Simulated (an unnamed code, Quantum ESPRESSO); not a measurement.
# LiF (Griceite): vibrational entropy S against temperature, fitted and tested on a withheld row

System: LiF (Griceite), 1 Li and 1 F in the cell, space group Fm-3m. Cell as run: a = 2.871, b = 2.871, c = 2.871 Å, angles 60.0, 60.0, 60.0°, 2 atoms.

Method: DFT PBE, scalar-relativistic, plane waves, PseudoDojo norm-conserving pseudopotentials (Quantum ESPRESSO 7.5). Settings shared by all rows: cutoff 84 Ry, 8×8×8 k-mesh, fixed occupations, 4×4×4 q-mesh, acoustic sum rule “simple”, DOS mesh 19×19×19. These are harmonic frequencies at zero temperature: anharmonic shifts and linewidths and thermal expansion are left out. The cutoff lies under the value recommended for these files.

Harmonic thermodynamic functions per atom, summed over the density of states scaled to three modes an atom; melting is ignored.

The table, with one value held back:

```tsv
temperature (K)	vibrational entropy S (J/mol-atom/K)
0	0.00
50	0.33
100	2.94
200	11.46
300	19.13
400	25.33
500	30.42
600	?
700	38.39
800	41.62
900	44.48
1000	47.06
```

**Question.** What vibrational entropy S should the row at temperature = 600 K hold? Fit a suitable law to the other rows.

**Law.** At high temperature the harmonic entropy is S = 3R [ln(T/θ₀) + 1] + b/T², with kθ₀ the geometric mean of ħω, so S − 3R ln T is a straight line in 1/T² (3R = 24.943 J/(mol K), T in K). Only rows from 300 K up are used. In symbols, S − 3R ln T = c0 + c1 (10⁴/T²), with vibrational entropy S in J/mol-atom/K.

**Fit.** Least squares on 7 rows: the means are 0.0388556 for 10⁴/T² and -124.632 for S − 3R ln T; the sums about the means are Sxx = 0.00819644 and Sxy = 0.170792. So c1 = Sxy/Sxx = 20.8373 and c0 = -124.632 − c1 × 0.0388556 = -125.442.

```tsv
temperature (K)	10⁴/T²	S − 3R ln T	computed	fit	computed − fit
300	0.11111	-123.1417	19.13	19.145	-0.015
400	0.0625	-124.1175	25.33	25.308	0.022
500	0.04	-124.5935	30.42	30.405	0.015
700	0.020408	-125.0162	38.39	38.389	0.001
800	0.015625	-125.1169	41.62	41.621	-0.001
900	0.012346	-125.1949	44.48	44.490	-0.010
1000	0.01	-125.2429	47.06	47.069	-0.009
```

The intercept is 3R (1 − ln θ₀), so θ₀ = exp(1 − c0/3R) = 415 K, or 289 cm⁻¹.

**Prediction.** At temperature = 600 K, 10⁴/T² = 0.027778, the fit gives S − 3R ln T = -124.8632, so the law predicts 34.698 J/mol-atom/K. The computed value is 34.71 J/mol-atom/K, 0.012 above the prediction (under 0.1 % of it). The row lies between fitted rows, so this is an interpolation.

Measured cost of this study's runs, whether or not they are used above (PBE, LiF, 2 atoms, k-mesh 8×8×8, cutoff 84 Ry), on shared hosts:

| program | run | q-mesh | hardware | wall time |
| --- | --- | --- | --- | --- |
| Quantum ESPRESSO's pw.x | SCF | – | 2 MPI ranks of Arm Neoverse N1 | 3.6 s |
| Quantum ESPRESSO's ph.x | phonons by linear response | 4×4×4 | 2 MPI ranks of Arm Neoverse N1 | 17 min |
| Quantum ESPRESSO's matdyn.x | phonon density of states | 4×4×4 | 1 thread of Arm Neoverse N1 | 17 s |

Each time is that of one step. Some steps read the files of earlier runs, which need not all be listed here.

[Host names and launcher messages were left out of these logs when they were recorded.]

[Logs are printed without paths, hosts, clocks, repeated set-up lines and the standing remarks that a program may print on its own settings, such as how far it seeks lower states.]

[Hosts, paths, dates, database ids (printed as entryN), source tags and the programs' standing remarks are cut or masked in the printed files.]
